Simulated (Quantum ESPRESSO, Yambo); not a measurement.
A series of runs on CaF2 (Fluorite).

```cif
data_structure
_symmetry_space_group_name_H-M 'P 1'
_symmetry_Int_Tables_number 1
_cell_length_a 3.8622
_cell_length_b 3.8622
_cell_length_c 3.8622
_cell_angle_alpha 60.000
_cell_angle_beta 60.000
_cell_angle_gamma 60.000
_cell_volume 40.74
loop_
_atom_site_label
_atom_site_type_symbol
_atom_site_fract_x
_atom_site_fract_y
_atom_site_fract_z
_atom_site_occupancy
Ca1 Ca 0.00000 0.00000 0.00000 1
F2 F 0.25000 0.25000 0.25000 1
F3 F 0.75000 0.75000 0.75000 1
```

The cell and positions come from the Crystallography Open Database and are kept as given unless a step says otherwise.

G0W0 on PBE (4×4×4 mesh, Godby-Needs plasmon pole) with the bands raised and the other setting held. Program: Yambo 5.3.0.

```
                             run  1000 / bands  G0W0 gap (eV)
492 bands, screening to 210.9 eV         2.033         10.470
355 bands, screening to 210.9 eV         2.817         10.440
235 bands, screening to 210.9 eV         4.255         10.382
133 bands, screening to 210.9 eV         7.519         10.278
 39 bands, screening to 210.9 eV         25.64         10.304
```

Fit the values against 1000 / bands by a straight line and predict the withheld run, 72 bands, screening to 210.9 eV (1000 / bands = 13.89). How good is the prediction?

Least squares: the means are x = 8.453 and y = 10.375 eV; Σ(x − x̄)(y − ȳ) = -2.124 and Σ(x − x̄)² = 386.9, so the slope is -0.00549.

G0W0: 10.421 −0.00549 x eV, with an r.m.s. residual of 0.057 eV. It predicts 10.345 eV; the run gave 10.207 eV, a miss of −0.138 eV, 53 % of the range of the series. The form is too simple for this series: the cheapest rung is not yet where the law holds.

With all rows in place the slope between neighbours lies between -0.04013 and +0.008268, so the series is no line and its intercept is not to be trusted.

Bands and cutoff are coupled, so one setting never gives the basis limit.

Limits: not at the basis limit; coarse k mesh.

Wall times in the study that this comes from, which may hold more runs than are used here (PBE, CaF2, 3 atoms, cutoff 72 Ry), all on 4 MPI ranks of Arm Neoverse V1, shared host:

| program | run | k-mesh | bands | wall time |
| --- | --- | --- | --- | --- |
| Quantum ESPRESSO's pw.x | SCF | 6×6×6 | – | 4.6 s |
| Quantum ESPRESSO's pw.x | states at fixed density | 4×4×4 | 492 | 71 s |

Each time is that of one step. Some steps read the files of earlier runs, which need not all be listed here.

[Paths, hosts, dates, memory and timing lines, banners, echoed tables and standing remarks are left out of the program output.]

[Logs are printed without paths, hosts, clocks, repeated set-up lines and the standing remarks that a program may print on its own settings, such as how far it seeks lower states.]

[Runs of the session that timed out or met a known fault of the program may be left out.]

[Hosts, paths, dates, database ids (printed as entryN), source tags and the programs' standing remarks are cut or masked in the printed files.]

[This study's Quantum ESPRESSO runs used version 7.5.]
